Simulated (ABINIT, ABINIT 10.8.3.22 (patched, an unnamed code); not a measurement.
**A GW chain in ABINIT: BP (P6_3mc)**

How does a plane-wave GW calculation on BP (P6_3mc) run from the first input to the gap?

Program: ABINIT 10.8.3.22 (patched build). Level of theory: LDA and many-body steps on it, plane waves. Results are calculated unless marked as measured.

## 1. The starting structure

Symmetry: P6_3mc, No. 186, hexagonal system. Conventional cell: a = 3.188 Å, b = 3.188 Å, c = 5.290 Å, α = 90.00°, β = 90.00°, γ = 120.00°. Nearest to B lie 4 P at 1.96 to 1.98 Å. Nearest to P lie 4 B at 1.96 to 1.98 Å. Farther neighbours are not listed.

The cell and positions are those that the Materials Project relaxed with its own functionals (PBE, PBE+U or r2SCAN), kept fixed. This is not the form that BP usually takes at ambient conditions.

## 2. Ground state

This step: ABINIT 10.8.3.22 (patched build); DFT, LDA, plane waves, norm-conserving pseudopotentials.

The ground-state density comes first.

Input file run.abi:

```
acell 3*1.0 Angstrom
rprim 
  3.188315636131 0.000000000018 0.000000000000
  -1.594157818081 2.761162336164 0.000000000000
  0.000000000000 0.000000000000 5.290073530000
ntypat 2
znucl 5 15
natom 4
typat 1 1 2 2
xred 
  0.666666666667 0.333333333333 0.500407340000
  0.333333333333 0.666666666667 0.000407340000
  0.666666666667 0.333333333333 0.874592660000
  0.333333333333 0.666666666667 0.374592660000
pp_dirpath "pseudos"
pseudos "B.upf, P.upf"
ecut 34
ngkpt 6 6 4
nshiftk 1
shiftk 0 0 0
kptopt 1
chksymbreak 0
nband 14
occopt 1
tolvrs 1e-10
nstep 60
prtwf 0
optforces 0
optstress 0
indata_prefix "in"
outdata_prefix "out"
tmpdata_prefix "tmp"
```

Started as:

```bash
abinit run.abi > log
```

Numbers of over 12 decimals in the logs are rounded to 6 here.

Output:

```text
.Version 10.8.3.22 of ABINIT. v10.8.2 released Aug 2026.

 Symmetries : space group P6_3 m c (#186); Bravais hP (primitive hexag.)
================================================================================
 Values of the parameters that define the memory need of the present run
     intxc =       0    ionmov =       0      iscf =       7    lmnmax =       6
     lnmax =       6     mgfft =      54  mpssoang =       3    mqgrid =    3001
     natom =       4  nloc_mem =       1    nspden =       1   nspinor =       1
    nsppol =       1      nsym =      12    n1xccc =    2501    ntypat =       2
    occopt =       1   xclevel =       1
-    mband =          14        mffmem =           1         mkmem =          21
       mpw =        2997          nfft =       55296          nkpt =          21
================================================================================
  Rough estimation (10% accuracy) of disk space for files :
================================================================================

--------------------------------------------------------------------------------
------------- Echo of variables that govern the present computation ------------
--------------------------------------------------------------------------------
 -outvars: echo values of preprocessed input variables --------
            acell      1.8897261259E+00  1.8897261259E+00  1.8897261259E+00 Bohr

      chksymbreak           0
             ecut      3.40000000E+01 Hartree
-          fftalg         112

              ixc       -1012
              kpt      0.00000000E+00  0.00000000E+00  0.00000000E+00
                       1.66666667E-01  0.00000000E+00  0.00000000E+00
                       3.33333333E-01  0.00000000E+00  0.00000000E+00
                       5.00000000E-01  0.00000000E+00  0.00000000E+00
                       1.66666667E-01  1.66666667E-01  0.00000000E+00
                       3.33333333E-01  1.66666667E-01  0.00000000E+00
                       3.33333333E-01  3.33333333E-01  0.00000000E+00
                       0.00000000E+00  0.00000000E+00  2.50000000E-01
                       1.66666667E-01  0.00000000E+00  2.50000000E-01
   [... 10 further rows ...]
                       3.33333333E-01  1.66666667E-01  5.00000000E-01
                       3.33333333E-01  3.33333333E-01  5.00000000E-01
         kptrlatt        6    0    0      0    6    0      0    0    4
          kptrlen      3.61502601E+01
P           mkmem          21
            natom           4
            nband          14
            ngfft          32      32      54
             nkpt          21
            nstep          60
             nsym          12
           ntypat           2
              occ      2.000000  2.000000  2.000000  2.000000  2.000000  2.000000
                       2.000000  2.000000  0.000000  0.000000  0.000000  0.000000
                       0.000000  0.000000
        optforces           0
        optstress           0
            prtwf           0
            rprim      3.1883156361E+00  1.8000000000E-11  0.0000000000E+00
[...]
spgroup         186

           tolvrs      1.00000000E-10

             xred      6.6666666667E-01  3.3333333333E-01  5.0040734000E-01
[...]
znucl        5.00000   15.00000

================================================================================

 chkinp: Checking input parameters for consistency.

================================================================================
== DATASET  1 ==================================================================
-   mpi_nproc: 1, omp_nthreads: -1 (-1 if OMP is not activated)

--- !DatasetInfo
iteration_state: {dtset: 1, }
dimensions: {natom: 4, nkpt: 21, mband: 14, nsppol: 1, nspinor: 1, nspden: 1, mpw: 2997, }
cutoff_energies: {ecut:  34.0, pawecutdg:  -1.0, }
electrons: {nelect:   1.60000000E+01, charge:   0.00000000E+00, occopt:   1.00000000E+00, tsmear:   1.00000000E-02, }

 Real(R)+Recip(G) space primitive vectors, cartesian coordinates (Bohr,Bohr^-1):
 R(1)=  6.0250434  0.0000000  0.0000000  G(1)=  0.1659739  0.0958251  0.0000000
 R(2)= -3.0125217  5.2178406  0.0000000  G(2)=  0.0000000  0.1916502  0.0000000
 R(3)=  0.0000000  0.0000000  9.9967902  G(3)=  0.0000000  0.0000000  0.1000321
 Unit cell volume ucvol=  3.1427625E+02 bohr^3
 Angles (23,13,12)=  9.00000000E+01  9.00000000E+01  1.20000000E+02 degrees

 getcut: wavevector=  0.0000  0.0000  0.0000  ngfft=  32  32  54
         ecut(hartree)=     34.000   => boxcut(ratio)=   2.02342

--- Pseudopotential description ------------------------------------------------
- B Generated using ONCVPSP code by D. R. Hamann
-  5.00000   3.00000  180309                  znucl, zion, pspdat
12 -1012 1 -1 1498                            pspcod,pspxc,lmax,lloc,mmax
     nproj     2     2     0
  pspatm : epsatm=    3.19369156
         --- l  ekb(1:nproj) -->
[...]
pspatm: atomic psp has been read  and splines computed

- P Generated using ONCVPSP code by D. R. Hamann
- 15.00000   5.00000  180309                  znucl, zion, pspdat
12 -1012 2 -1 1298                            pspcod,pspxc,lmax,lloc,mmax
     nproj     2     2     2
  pspatm : epsatm=    7.03163270
         --- l  ekb(1:nproj) -->
[...]
pspatm: atomic psp has been read  and splines computed

   3.27210376E+02                                ecore*ucvol(ha*bohr**3)
--------------------------------------------------------------------------------

_setup2: Arith. and geom. avg. npw (full set) are    2977.063    2977.047

================================================================================

--- !BeginCycle
iteration_state: {dtset: 1, }
solver: {iscf: 7, nstep: 60, nline: 4, wfoptalg: 0, }
tolerances: {tolvrs: 1.00E-10, }

     iter   Etot(hartree)      deltaE(h)  residm     vres2
 ETOT  1  -19.827156507238    -1.983E+01 5.369E-02 1.878E+02
 ETOT  2  -19.877764824119    -5.061E-02 1.977E-02 3.729E+01
 ETOT  3  -19.888714686027    -1.095E-02 2.617E-03 4.164E-01
 ETOT  4  -19.888810480977    -9.579E-05 9.838E-04 4.686E-03
 ETOT  5  -19.888810859503    -3.785E-07 1.262E-04 2.635E-05
 ETOT  6  -19.888810861572    -2.069E-09 4.007E-05 1.696E-07
 ETOT  7  -19.888810861593    -2.121E-11 3.982E-05 1.228E-09
 ETOT  8  -19.888810861593     1.315E-13 3.483E-05 1.236E-11

 At SCF step    8       vres2   =  1.24E-11 < tolvrs=  1.00E-10 =>converged.

--- !ResultsGS
iteration_state: {dtset: 1, }
comment   : Summary of ground state results
lattice_vectors:
- [  6.0250434,   0.0000000,   0.0000000, ]
- [ -3.0125217,   5.2178406,   0.0000000, ]
- [  0.0000000,   0.0000000,   9.9967902, ]
lattice_lengths: [   6.02504,    6.02504,    9.99679, ]
lattice_angles: [ 90.000,  90.000, 120.000, ] # degrees, (23, 13, 12)
lattice_volume:   3.1427625E+02
convergence: {deltae:  1.315E-13, res2:  1.236E-11, residm:  3.483E-05, diffor:  0.000E+00, }
etotal    :  -1.98888109E+01
entropy   :   0.00000000E+00
fermie    :   2.79400463E-01
cartesian_stress_tensor: null
pressure_GPa: null
xred      :
- [  6.6667E-01,   3.3333E-01,   5.0041E-01,  B]
- [  3.3333E-01,   6.6667E-01,   4.0734E-04,  B]
- [  6.6667E-01,   3.3333E-01,   8.7459E-01,  P]
- [  3.3333E-01,   6.6667E-01,   3.7459E-01,  P]
cartesian_forces: null
force_length_stats: {min: null, max: null, mean: null, }

 Integrated electronic density in atomic spheres:
 ------------------------------------------------
 Atom  Sphere_radius  Integrated_density
[...]
4        2.00000          2.93759312
================================================================================

 ----iterations are completed or convergence reached----

 Mean square residual over all n,k,spin=   21.375E-08; max=  34.828E-06
 reduced coordinates (array xred) for    4 atoms
       0.666666666667      0.333333333333      0.500407340000
       0.333333333333      0.666666666667      0.000407340000
       0.666666666667      0.333333333333      0.874592660000
       0.333333333333      0.666666666667      0.374592660000
 rms dE/dt=  0.0000E+00; max dE/dt=  0.0000E+00; dE/dt below (all hartree)
    1       0.000000000000      0.000000000000      0.000000000000
    2       0.000000000000      0.000000000000      0.000000000000
    3       0.000000000000      0.000000000000      0.000000000000
    4       0.000000000000      0.000000000000      0.000000000000

 cartesian coordinates (angstrom) at end:
    1      1.594158     0.920387     2.647192
    2     -1.033e-11     1.840775     0.00215486
    3      1.594158     0.920387     4.626659
    4     -1.033e-11     1.840775     1.981623
 length scales=  1.889726125908  1.889726125908  1.889726125908 bohr
              =  1.000000000000  1.000000000000  1.000000000000 angstroms
 prteigrs : about to open file out_EIG
 Fermi (or HOMO) energy (hartree) =   0.27940   Average Vxc (hartree)=  -0.40646
 Eigenvalues (hartree) for nkpt=  21  k points:
 kpt#   1, nband= 14, wtk=  0.00694, kpt=  0.0000  0.0000  0.0000 (reduced coord)
  -0.29922   -0.18008   -0.06422    0.20195    0.20195    0.26336    0.27940    0.27940
   0.37971    0.37971    0.39606    0.39734    0.49041    0.49041
 prteigrs : prtvol=0 or 1, do not print more k-points.

--- !EnergyTerms
iteration_state     : {dtset: 1, }
comment             : Components of total free energy in Hartree
kinetic             :  9.34439724051401E+00
hartree             :  1.27885844224479E+00
xc                  : -6.64642649999429E+00
Ewald energy        : -2.09813750347438E+01
psp_core            :  1.04115528193776E+00
local_psp           : -6.07266619318687E+00
non_local_psp       :  2.14724590163517E+00
total_energy        : -1.98888108615932E+01
total_energy_eV     : -5.41202114328075E+02
band_energy         :  4.85937099488493E-01

== END DATASET(S) ==============================================================
================================================================================

 -outvars: echo values of variables after computation  --------
           etotal     -1.9888810862E+01
            nband          14
             nkpt          21
          spgroup         186
 [... the other variables as echoed above ...]

 Calculation completed.
```

The job ended after 30 s (1 MPI rank of Arm Neoverse N1, shared host; peak memory 0.07 GiB).

Numbers from this step:

| Quantity | Value |
| --- | --- |
| total energy | -541.2021 eV |
| gap | 0.9249 eV |
| k of the valence top | 0, 0, 0 |
| k of the conduction bottom | 0.3333, 0.3333, 0 |
| least direct gap | 2.730 eV |

The gap is indirect, with the least direct gap 1.80 eV higher.

(Continued in part 2 of 3.)

[Paths, hosts, dates, memory and timing lines, banners, echoed tables and standing remarks are left out of the program output.]

[Logs are printed without paths, hosts, clocks, repeated set-up lines and the standing remarks that a program may print on its own settings, such as how far it seeks lower states.]

[Runs of the session that timed out or met a known fault of the program may be left out.]

[Hosts, paths, dates, database ids (printed as entryN), source tags and the programs' standing remarks are cut or masked in the printed files.]

[G0W0 gaps are taken among the corrected bands and points alone; a level outside them can change the order at an edge.]

[Where the unnamed code stands beside ABINIT at settings called matched, ABINIT's density can come from a denser mesh and the files from another edition; pairs whose starting gaps differed by over 0.03 eV were left out, so agreement reads better than it is.]
